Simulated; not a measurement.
## The complex V_Ga-Bi_N in GaN (F-43m) at charge +1

How does the lattice of GaN (F-43m) respond to V_Ga-Bi_N at charge +1, and which states lie at the filling edge? The model is a cell of 54 host atoms with 1 site emptied and Bi put on another atom's site.

Calculated with an electronic-structure code; plane-wave PAW DFT, r2SCAN; relaxation and single points of a defect supercell at fixed charge in a uniform background.

## (1) Set-up

The cell holds 53 atoms: 26 Ga, 26 N and 1 Bi. Its edges and angles: a = 9.542 Å, b = 9.542 Å, c = 9.542 Å, α = 60.0°, β = 60.0°, γ = 60.0°. It derives from GaN (space group F-43m). Nearest the centre at fractional (0.375, 0.542, 0.708): Bi30 at 0.97 Å, Ga46 at 2.45 Å, N34 at 2.45 Å, Ga29 at 2.45 Å, Ga25 at 2.45 Å, N18 at 2.45 Å, N35 at 2.45 Å, N28 at 3.33 Å. The cell carries charge +1.

As a file:

```xyz
53
Lattice="0.0000 6.7473 6.7473 6.7473 0.0000 6.7473 6.7473 6.7473 0.0000" Properties=species:S:1:pos:R:3 pbc="T T T"
Ga    0.0000    0.0000    0.0000
N     1.1245    1.1245    1.1245
Ga    2.2491    2.2491    0.0000
N     3.3736    3.3736    1.1245
Ga    4.4982    4.4982    0.0000
N     5.6227    5.6227    1.1245
Ga    2.2491    0.0000    2.2491
N     3.3736    1.1245    3.3736
Ga    4.4982    2.2491    2.2491
N     5.6227    3.3736    3.3736
Ga    6.7473    4.4982    2.2491
N     7.8718    5.6227    3.3736
Ga    4.4982    0.0000    4.4982
N     5.6227    1.1245    5.6227
Ga    6.7473    2.2491    4.4982
N     7.8718    3.3736    5.6227
Ga    8.9964    4.4982    4.4982
N    10.1209    5.6227    5.6227
Ga    0.0000    2.2491    2.2491
N     1.1245    3.3736    3.3736
Ga    2.2491    4.4982    2.2491
N     3.3736    5.6227    3.3736
Ga    4.4982    6.7473    2.2491
N     5.6227    7.8718    3.3736
Ga    2.2491    2.2491    4.4982
N     3.3736    3.3736    5.6227
Ga    4.4982    4.4982    4.4982
N     5.6227    5.6227    5.6227
Ga    6.7473    6.7473    4.4982
Bi    7.8718    7.8718    5.6227
Ga    4.4982    2.2491    6.7473
N     5.6227    3.3736    7.8718
Ga    6.7473    4.4982    6.7473
N     7.8718    5.6227    7.8718
N    10.1209    7.8718    7.8718
Ga    0.0000    4.4982    4.4982
N     1.1245    5.6227    5.6227
Ga    2.2491    6.7473    4.4982
N     3.3736    7.8718    5.6227
Ga    4.4982    8.9964    4.4982
N     5.6227   10.1209    5.6227
Ga    2.2491    4.4982    6.7473
N     3.3736    5.6227    7.8718
Ga    4.4982    6.7473    6.7473
N     5.6227    7.8718    7.8718
Ga    6.7473    8.9964    6.7473
N     7.8718   10.1209    7.8718
Ga    4.4982    4.4982    8.9964
N     5.6227    5.6227   10.1209
Ga    6.7473    6.7473    8.9964
N     7.8718    7.8718   10.1209
Ga    8.9964    8.9964    8.9964
N    10.1209   10.1209   10.1209
```

Screening for the image-charge correction: ε∞ = 6.00, ε0 = 10.56, computed on the host (DFPT, PBEsol, on the r2SCAN cell), and a cell off the functional's own equilibrium shifts the ionic part.

The cell's shortest repeat is 9.5 Å.

Spin is on, and the cell's moment is fixed at 2 μB.

## (2) Relaxation, r2SCAN

Each atom starts 0.05 Å or so off its site in a random direction: a symmetric start keeps its symmetry, and would miss off-centre moves and Jahn–Teller distortions. Forces are taken on a 2×2×2 shifted mesh. The cell holds 1 electron fewer than the neutral one, with a uniform background that keeps it neutral on the whole. The moment is locked at 2 μB to get this spin state; other moments, where tried, are runs of their own.

Contents of qp1_M2.relax/input.yaml:

```yaml
crystal:
  lattice:
    - [0.0, 6.74729083, 6.74729083]
    - [6.74729083, 0.0, 6.74729083]
    - [6.74729083, 6.74729083, 0.0]
  atoms:
    - { symbol: Ga, position: [0.0, 0.0, 0.0] }
    - { symbol: "N", position: [0.08333333, 0.08333333, 0.08333333] }
    - { symbol: Ga, position: [0.0, 0.0, 0.33333333] }
    - { symbol: "N", position: [0.08333333, 0.08333333, 0.41666667] }
    - { symbol: Ga, position: [0.0, 0.0, 0.66666667] }
    - { symbol: "N", position: [0.08333333, 0.08333333, 0.75] }
    - { symbol: Ga, position: [0.0, 0.33333333, 0.0] }
    - { symbol: "N", position: [0.08333333, 0.41666667, 0.08333333] }
    - { symbol: Ga, position: [0.0, 0.33333333, 0.33333333] }
    - { symbol: "N", position: [0.08333333, 0.41666667, 0.41666667] }
    - { symbol: Ga, position: [0.0, 0.33333333, 0.66666667] }
    - { symbol: "N", position: [0.08333333, 0.41666667, 0.75] }
    - { symbol: Ga, position: [0.0, 0.66666667, 0.0] }
    - { symbol: "N", position: [0.08333333, 0.75, 0.08333333] }
    - { symbol: Ga, position: [0.0, 0.66666667, 0.33333333] }
    - { symbol: "N", position: [0.08333333, 0.75, 0.41666667] }
    - { symbol: Ga, position: [0.0, 0.66666667, 0.66666667] }
    - { symbol: "N", position: [0.08333333, 0.75, 0.75] }
    - { symbol: Ga, position: [0.33333333, 0.0, 0.0] }
    - { symbol: "N", position: [0.41666667, 0.08333333, 0.08333333] }
    - { symbol: Ga, position: [0.33333333, 0.0, 0.33333333] }
    - { symbol: "N", position: [0.41666667, 0.08333333, 0.41666667] }
    - { symbol: Ga, position: [0.33333333, 0.0, 0.66666667] }
    - { symbol: "N", position: [0.41666667, 0.08333333, 0.75] }
    - { symbol: Ga, position: [0.33333333, 0.33333333, 0.0] }
    - { symbol: "N", position: [0.41666667, 0.41666667, 0.08333333] }
    - { symbol: Ga, position: [0.33333333, 0.33333333, 0.33333333] }
    - { symbol: "N", position: [0.41666667, 0.41666667, 0.41666667] }
    - { symbol: Ga, position: [0.33333333, 0.33333333, 0.66666667] }
    - { symbol: Bi, position: [0.41666667, 0.41666667, 0.75] }
    - { symbol: Ga, position: [0.33333333, 0.66666667, 0.0] }
    - { symbol: "N", position: [0.41666667, 0.75, 0.08333333] }
    - { symbol: Ga, position: [0.33333333, 0.66666667, 0.33333333] }
    - { symbol: "N", position: [0.41666667, 0.75, 0.41666667] }
    - { symbol: "N", position: [0.41666667, 0.75, 0.75] }
    - { symbol: Ga, position: [0.66666667, 0.0, 0.0] }
    - { symbol: "N", position: [0.75, 0.08333333, 0.08333333] }
    - { symbol: Ga, position: [0.66666667, 0.0, 0.33333333] }
    - { symbol: "N", position: [0.75, 0.08333333, 0.41666667] }
    - { symbol: Ga, position: [0.66666667, 0.0, 0.66666667] }
    - { symbol: "N", position: [0.75, 0.08333333, 0.75] }
    - { symbol: Ga, position: [0.66666667, 0.33333333, 0.0] }
    - { symbol: "N", position: [0.75, 0.41666667, 0.08333333] }
    - { symbol: Ga, position: [0.66666667, 0.33333333, 0.33333333] }
    - { symbol: "N", position: [0.75, 0.41666667, 0.41666667] }
    - { symbol: Ga, position: [0.66666667, 0.33333333, 0.66666667] }
    - { symbol: "N", position: [0.75, 0.41666667, 0.75] }
    - { symbol: Ga, position: [0.66666667, 0.66666667, 0.0] }
    - { symbol: "N", position: [0.75, 0.75, 0.08333333] }
    - { symbol: Ga, position: [0.66666667, 0.66666667, 0.33333333] }
    - { symbol: "N", position: [0.75, 0.75, 0.41666667] }
    - { symbol: Ga, position: [0.66666667, 0.66666667, 0.66666667] }
    - { symbol: "N", position: [0.75, 0.75, 0.75] }
  host:
    repeats: [3, 3, 3]
    atoms:
      - { symbol: Ga, position: [0.0, 0.0, 0.0] }
      - { symbol: "N", position: [0.25, 0.25, 0.25] }
total_charge: 1
basis:
  ecutwfc: 500
  xc_grid: 2
hamiltonian:
  xc: r2scan
  pseudopotentials: { kind: paw, paw: { folder: soft_1 } }
kpoints:
  mp_grid: { grid: [2, 2, 2], shift: [0.5, 0.5, 0.5] }
magnetization:
  spin_polarized: true
  initial_magnetization: 2
  spin_locking: { lock_magnetization: hard }
scf:
  occupations: { method: fixed }
  max_iter: 80
output:
  forces: true
  charged_corrections:
    epsilon: 6.0
    static_epsilon: 10.56
    defect_position: [0.375, 0.541667, 0.708333]
relax:
  f_tol: 0.02
  max_steps: 80
  random_displacement: { amplitude: 0.05, seed: 610 }
checkpoint:
  write: "../qp1_M2.relax.run"
  compress: false
  write_wavefunctions: true
  write_every: 100000
```

Command:

```console
dft run input.yaml --threads 4 --pin off --max-ram 15073MiB --backend cpu --events-out ev --progress --plain --runs-dir out
```

Numbers of over 12 decimals in the logs are rounded to 6 here.

What it wrote:

```text
[... repeated set-up lines and file paths are left out, and long positions are rounded to six places ...]
Warning: This run holds its total moment fixed (magnetization.spin_locking.lock_magnetization: hard) and mixes its density by anderson or broyden (scf.mixing.algorithm, typed or taken by auto). [...]
Engine: dft, aarch64-unknown-linux-gnu
Pseudopotentials: kind: paw
Pseudopotential: Ga, paw, valence charge 13, recommended cutoff 500 eV (meta_gga), soft_1/Ga.paw
Pseudopotential: N, paw, valence charge 5, recommended cutoff 500 eV (meta_gga), soft_1/N.paw
Pseudopotential: Bi, paw, valence charge 15, recommended cutoff 500 eV (meta_gga), soft_1/Bi.paw
Functional definition: r2SCAN
  parameter k0 = 0.174
  parameter k1 = 0.065
  parameter a1 = 4.9479
  exchange = r2scan_x(k0 = k0, k1 = k1, a1 = a1)
  correlation = r2scan_c
Crystal: 53 atoms, lattice volume = 614.353 Å³
Basis set: ecut = 500 eV, 15593 PW (Γ), exchange–correlation on 144×144×144 points (8 copies of the dense FFT grid, shifted against one another)
Bands: 295, of which v1, the nominal top of the filled ones, is band 241 counted from 1 (240 counted from 0)
Symmetry: 1 space group operations
k-points: 4 of 8 (time reversal used)
Non-local potential: Ga, projectors of the file, l = 0: 2, l = 1: 2, l = 2: 3, l = 3: 1
Non-local potential: N, projectors of the file, l = 0: 2, l = 1: 2, l = 2: 1
Non-local potential: Bi, projectors of the file, l = 0: 2, l = 1: 2, l = 2: 2, l = 3: 1
PAW form: soft (Blöchl's): semilocal exchange-correlation on the pseudo side does not see the compensation charge
PAW frozen core: Ga, regenerated for the run's functional (the file was generated under x = pbe(κ = 0.804, μ = 0.219515), c = pbe(β = 0.066725))
PAW frozen core: N, regenerated for the run's functional (the file was generated under x = pbe(κ = 0.804, μ = 0.219515), c = pbe(β = 0.066725))
PAW frozen core: Bi, regenerated for the run's functional (the file was generated under x = pbe(κ = 0.804, μ = 0.219515), c = pbe(β = 0.066725))
PAW one-centre angular grid: Ga, 590 points (default); XC on 160 Gauss nodes
PAW one-centre angular grid: N, 302 points (default); XC on 160 Gauss nodes
PAW one-centre angular grid: Bi, 590 points (default); XC on 160 Gauss nodes
Initial density: superposition of atomic densities (chi_scale 0.1, normalization cell, long waves kept (reshape's long-wave potential 0.22 eV rms))
Starting moments: Σ|m| = 2 μB on 53 of 53 sites
Initial wavefunctions: pseudopotential atomic-orbital guess
Functional: x = r2scan, c = r2scan; τ floored in thin density (d = 2e-4 eV/Å³)
SCF iter   1: F=—  HF=-121000.976231 eV  |F-HF|=—  |Δ(HF+E_count)|=         —  Δρ=6.23e-2 (↑5.64e-2 ↓6.23e-2)  dr2=6.65e1  dr2_τ=1.77e0  dr2_m=6.89e-1  M=2.000 μB ∫|m|=2.107 μB  β_m=1.20  ethr=3.10e-3  ⟨swp⟩=5.0  Hψ=8118  notcnv=0  defer=406
preconditioner: auto → Resta (q_TF=auto, 2.620 Å⁻¹)  ε∞=4.3  [insulator: Δε(μ)=0.394 eV  Ē_g=18.071 eV  n_scr=168 (ndim 8)  ℏωp=32.9 eV  f_vac=0.000  ε∞_Penn≈4.3]
spin=Collinear: Resta preconditioning applied to the charge; magnetization (m = ρ↑ − ρ↓) channel mixes plain (no charge-response kernel on spin).
SCF iter   2: F=—  HF=-120990.519674 eV  |F-HF|=—  |Δ(HF+E_count)|=    1.05e1  Δρ=3.77e-2 (↑3.77e-2 ↓3.71e-2)  dr2=2.48e1  dr2_τ=9.48e-2  dr2_m=3.62e-2  M=2.000 μB ∫|m|=2.479 μB  β_m=1.20  ethr=3.10e-3  ⟨swp⟩=2.5  Hψ=4313  notcnv=0  defer=404  κ⁻¹=1.0e0(r=1)
SCF iter   3: F=—  HF=-120988.234283 eV  |F-HF|=—  |Δ(HF+E_count)|=    2.29e0  Δρ=1.74e-2 (↑1.65e-2 ↓1.74e-2)  dr2=4.29e0  dr2_τ=2.47e-2  dr2_m=1.60e-2  M=2.000 μB ∫|m|=2.808 μB  β_m=1.20  ethr=3.10e-3  ⟨swp⟩=2.0  Hψ=3406  notcnv=0  defer=406  κ⁻¹=8.2e-2(r=2)
SCF iter   4: F=—  HF=-120988.081587 eV  |F-HF|=—  |Δ(HF+E_count)|=   1.53e-1  Δρ=9.01e-3 (↑9.01e-3 ↓8.92e-3)  dr2=1.23e0  dr2_τ=1.09e-2  dr2_m=9.99e-3  M=2.000 μB ∫|m|=2.709 μB  β_m=1.20  ethr=8.91e-4  ⟨swp⟩=2.0  Hψ=2298  notcnv=0  defer=412  κ⁻¹=1.6e-2(r=3)
SCF iter   5: F=—  HF=-120988.039286 eV  |F-HF|=—  |Δ(HF+E_count)|=   4.23e-2  Δρ=3.99e-3 (↑3.02e-3 ↓3.99e-3)  dr2=3.32e-1  dr2_τ=1.58e-3  dr2_m=7.37e-3  M=2.000 μB ∫|m|=2.600 μB  β_m=1.20  ethr=2.55e-4  ⟨swp⟩=2.8  Hψ=3773  notcnv=0  defer=415  κ⁻¹=1.7e-3(r=4)
SCF iter   6: F=—  HF=-120988.051226 eV  |F-HF|=—  |Δ(HF+E_count)|=   1.19e-2  Δρ=2.57e-3 (↑2.48e-3 ↓2.57e-3)  dr2=1.61e-1  dr2_τ=9.45e-4  dr2_m=3.66e-4  M=2.000 μB ∫|m|=2.620 μB  β_m=1.20  ethr=6.89e-5  ⟨swp⟩=2.0  Hψ=2146  notcnv=0  defer=416  κ⁻¹=1.4e-3(r=5)
SCF iter   7: F=—  HF=-120988.084466 eV  |F-HF|=—  |Δ(HF+E_count)|=   3.32e-2  Δρ=2.75e-3 (↑1.33e-3 ↓2.75e-3)  dr2=9.87e-2  dr2_τ=1.48e-3  dr2_m=9.30e-3  M=2.000 μB ∫|m|=2.628 μB  β_m=1.20  ethr=3.33e-5  ⟨swp⟩=2.5  Hψ=3490  notcnv=0  defer=416  κ⁻¹=1.4e-4(r=6)
SCF iter   8: F=—  HF=-120988.084921 eV  |F-HF|=—  |Δ(HF+E_count)|=   4.56e-4  Δρ=1.58e-3 (↑1.13e-3 ↓1.58e-3)  dr2=3.02e-2  dr2_τ=2.87e-4  dr2_m=1.50e-3  M=2.000 μB ∫|m|=2.587 μB  β_m=1.20  ethr=2.05e-5  ⟨swp⟩=2.5  Hψ=3835  notcnv=0  defer=416  κ⁻¹=8.9e-5(r=7)
SCF iter   9: F=—  HF=-120988.092883 eV  |F-HF|=—  |Δ(HF+E_count)|=   7.96e-3  Δρ=6.50e-4 (↑6.48e-4 ↓6.50e-4)  dr2=4.94e-3  dr2_τ=3.01e-5  dr2_m=7.11e-5  M=2.000 μB ∫|m|=2.584 μB  β_m=1.20  ethr=6.27e-6  ⟨swp⟩=3.0  Hψ=3806  notcnv=0  defer=416  κ⁻¹=2.4e-5(r=8)
[...]
relax step  13: F+E_penalty+E_count = -121004.43763219 eV  Δ(F+E_penalty+E_count) = -1.465e-4 eV  max|allowed force component| = 8.456e-3 eV/Å  Δτ_max = 0.0030 Å  (8 SCF iters, accepted)
NSCF: frozen V_eff on 4 k-points
the band table was solved once a step of the walk had ended and its energy, with any forces and stress, was formed, with the checks that follow a solve (9134 applications of the Hamiltonian). They found nothing against the state; [...]
iter 1 solved again at ethr=4.24e-12 eV; its pass at ethr=3.10e-3 eV (dr2=2.04e-8 eV) is discarded
SCF iter   1: F=—  HF=-121004.437632 eV  |F-HF|=—  |Δ(HF+E_count)|=         —  Δρ=8.97e-7 (↑8.55e-7 ↓8.97e-7)  dr2=2.04e-8  dr2_τ=6.39e-11  dr2_m=1.00e-10  M=2.000 μB ∫|m|=2.178 μB  β_m=1.20  ethr=4.24e-12  ⟨swp⟩=2.4  Hψ=8431  notcnv=0
SCF iter   2: F=-121004.437632 eV  HF=-121004.437632 eV  |F-HF|=4.95e-10  |Δ(HF+E_count)|=  3.78e-10  Δρ=6.41e-7 (↑6.35e-7 ↓6.41e-7)  dr2=1.11e-8  dr2_τ=3.43e-11  dr2_m=8.09e-12  M=2.000 μB ∫|m|=2.178 μB  ethr=4.24e-12  ⟨swp⟩=2.0  Hψ=4320  notcnv=0
SCF 14 converged in 2 iterations: F = -121004.437632 eV  dr2 = 1.11e-8
NSCF: frozen V_eff on 4 k-points
the band table was solved once a step of the walk had ended and its energy, with any forces and stress, was formed, with the checks that follow a solve (7045 applications of the Hamiltonian). They found nothing against the state; [...]
SCF converged after 2 iterations
Stability not checked: this state was not tested for a lower state beside it, because the mixer in use, unlike msr1, does not test its closes by its own steps (another_mixer; see scf.mixing.algorithm and scf.lower_state_search)
Magnetization: 2.0000 μB (242.0000 up, 240.0000 down)
Absolute magnetization: 2.1834 μB (∫|ρ↑−ρ↓|, with the PAW one-centre terms)
Spin contamination: 0.0108 ħ² per cell (⟨S²⟩ above its minimum at these occupations)
Per-site moments (μB) at R_I (Å): [(5.214144821518786e-5, 0.802464), (0.000865478, 0.799999), (0.00015756, 0.802408), [... 50 left out ...]
Free energy (F): -121004.437632 eV
Harris-Foulkes:  -121004.437632 eV  (|F-HF|=4.95e-10)
Internal energy: -121004.437632 eV  (E = F + TS)
E sigma→0 (E₀):  -121004.437632 eV
Fermi energy:    11.535016 (↑ 11.584562, ↓ 9.533354) eV
--- Per-component energies (eV) ---
  E_band       = -395.814318
  E_kinetic    = 6502.139579
  E_local      = -37929.816272  (includes V_loc(G=0)·N_el)
  E_nonlocal   = -972.687539
  E_hartree    = 23808.159277
  E_xc         = -3146.693713
  E_vxc        = -3773.402436  (∫ρ·V_xc dr)
  E_paw        = -66358.049582  (= ΣΔE_a)
  E_vpaw       = -12045.787457  (= ΣTr[D̂ρ^β])
  E_aug_tail   = 0.000631  (compensation charges beyond the density's cutoff)
  E_vtau       = 207.420766  (kinetic-family band-sum trace: ∫τ·v_τ [+ j·A + Jᵃ·Aᵃ] dr)
  E_ewald      = -42890.616992
  E_core_change = -16.873022  (= ΣΔE_core)
  E_smearing   = -0.000000  (= −TS)
  E_closure    = -0.000000  (closes the sum)
  E_deformation_potential = 18.254535  (in the stress; not in F)
  Σ components = -121004.437632   (vs F -121004.437632, Δ=0.00e0)
--- Forces (eV/Å), atoms counted from 1 ---
  atom   1  Ga    -0.00077954     0.00089781     0.00053750
  atom   2  N      0.00163057    -0.00068829    -0.00229908
  [... 9 atoms left out ...]
  atom  12  N      0.00116958    -0.00032197     0.00002679
  [... 5 atoms left out ...]
  atom  18  N     -0.00200457     0.00070381     0.00026283
  [... 6 atoms left out ...]
  atom  25  Ga    -0.00844056    -0.00189997     0.00549565
  [... 2 atoms left out ...]
  atom  28  N      0.00100473     0.00122353     0.00179417
  atom  29  Ga     0.00171330    -0.00055770     0.00050019
  atom  30  Bi    -0.00165735     0.00302516    -0.00666893
  [... 2 atoms left out ...]
  atom  33  Ga    -0.00110968    -0.00095432    -0.00119548
  atom  34  N     -0.00183497    -0.00063514     0.00175104
  atom  35  N      0.00223806     0.00035578     0.00309600
  [... 10 atoms left out ...]
  atom  46  Ga    -0.00000303     0.00397394     0.00148650
  [... 7 atoms left out ...]
  max |Σ_I F_I| component: 1.95e-3 eV/Å
--- Charged-cell corrections in eV (Makov–Payne, q = +1.000 e, ε = 10.560) ---
  F (periodic)     = -121004.437632  (uncorrected; the corrections below are reported, never added to it)
  E_corr1          = +0.231646  (monopole, q²α_M/2εL)
  F Makov-Payne    = -121004.205986  (F + E_corr1; no measured alignment; for a localised charge, not one spread in a band: unchecked)
  no potential alignment in this run, which stands beside a crystal: run the host's input off dft write-host-input, and read the two finished runs by dft place-levels (neither reads a slab, a wire or a sheet, whose cell leaves a vacuum)
--- Band table (eV; the first three rows and the last of 8) ---
  k-point 0 ↑: bands = ["-13.1099", "-13.0483", "-12.9590", "-12.9423", [... 287 left out ...] "19.1305", "19.1629", "19.4395", "19.5600"]
  k-point 1 ↑: bands = ["-13.1099", "-13.0483", "-12.9590", "-12.9422", [... 287 left out ...] "18.8622", "19.0612", "19.1970", "19.2511"]
  [... further k-points left out ...]
--- Relaxed structure (13 steps of the walk, 13 accepted, 0 SCFs on fresh bases) ---
  F+E_penalty+E_count = -121004.43763219 eV   max|allowed force component| = 8.456e-3 eV/Å
  atoms:
    - { symbol: Ga, position: [0.001171, -0.004256, 0.000841] }
    - { symbol: N, position: [0.084651, 0.079070, 0.083726] }
    [... 9 atoms left out ...]
    - { symbol: N, position: [0.081266, 0.412544, 0.750335] }
    [... 5 atoms left out ...]
    - { symbol: N, position: [0.065672, 0.749660, 0.757995] }
    [... 6 atoms left out ...]
    - { symbol: Ga, position: [0.336425, 0.321605, 0.015874] }
    [... 2 atoms left out ...]
    - { symbol: N, position: [0.419127, 0.413470, 0.410170] }
    - { symbol: Ga, position: [0.331331, 0.329008, 0.658329] }
    - { symbol: Bi, position: [0.344096, 0.612340, 0.685245] }
    [... 2 atoms left out ...]
    - { symbol: Ga, position: [0.334064, 0.663129, 0.328866] }
    - { symbol: N, position: [0.423566, 0.749115, 0.403663] }
    - { symbol: N, position: [0.422666, 0.753489, 0.754481] }
    [... 10 atoms left out ...]
    - { symbol: Ga, position: [0.682735, 0.317646, 0.668384] }
    [... 7 atoms left out ...]
```

Wall time 24 min (4 threads of Arm Neoverse V2, shared host); peak memory 6.1 GiB; 1.5 h of CPU time.

Step by step:

```csv
step,energy less that of the first step (eV),largest force component (eV/Å)
1,0.0000,10.6987
2,-8.8930,5.5241
3,-11.7522,4.5057
4,-13.6619,3.6350
5,-14.8759,2.5961
6,-15.5975,1.6693
7,-15.9840,0.5554
8,-16.0980,0.6417
9,-16.2317,0.2999
10,-16.3152,0.2212
11,-16.3406,0.0711
12,-16.3426,0.0260
13,-16.3427,0.0085
```

The atoms that moved most (Å, from the sites as typed, ahead of the random displacement, the mean shift of all atoms taken out):

```csv
atom,dx,dy,dz,length
Bi30,0.891,-0.921,0.835,1.529
Ga46,-0.087,0.126,0.007,0.153
Ga25,0.035,0.134,-0.054,0.149
N18,0.059,-0.059,-0.117,0.144
N35,0.061,0.077,0.069,0.120
Ga29,-0.078,-0.064,-0.038,0.108
N34,-0.086,-0.035,0.045,0.103
Ga17,-0.025,-0.030,-0.056,0.068
```

The largest force component ends at 0.0085 eV/Å, within the tolerance of 0.02 eV/Å. The energy fell by 16.34 eV, counted from the randomly displaced start.

The atoms nearest to the centre after the run:

```csv
atom,distance (Å)
Bi30,0.555
N34,2.530
N35,2.549
Ga29,2.556
N18,2.561
Ga25,2.586
Ga46,2.599
N8,3.315
N45,3.318
N47,3.328
Ga52,3.340
Ga31,3.345
Ga50,3.349
N26,3.354
Ga13,3.363
N12,3.372
```

(Part 1 of 2 ends here.)

[Logs are printed without paths, hosts, clocks, repeated set-up lines and the standing remarks that a program may print on its own settings, such as how far it seeks lower states.]

[Hosts, paths, dates, database ids (printed as entryN), source tags and the programs' standing remarks are cut or masked in the printed files.]

[A defect's name tells the site on which it was built; relaxed atoms can leave that site.]

[For some hosts the program warned that the k-mesh of the response run may be too coarse for force constants and the static dielectric constant; such warnings are not shown here.]
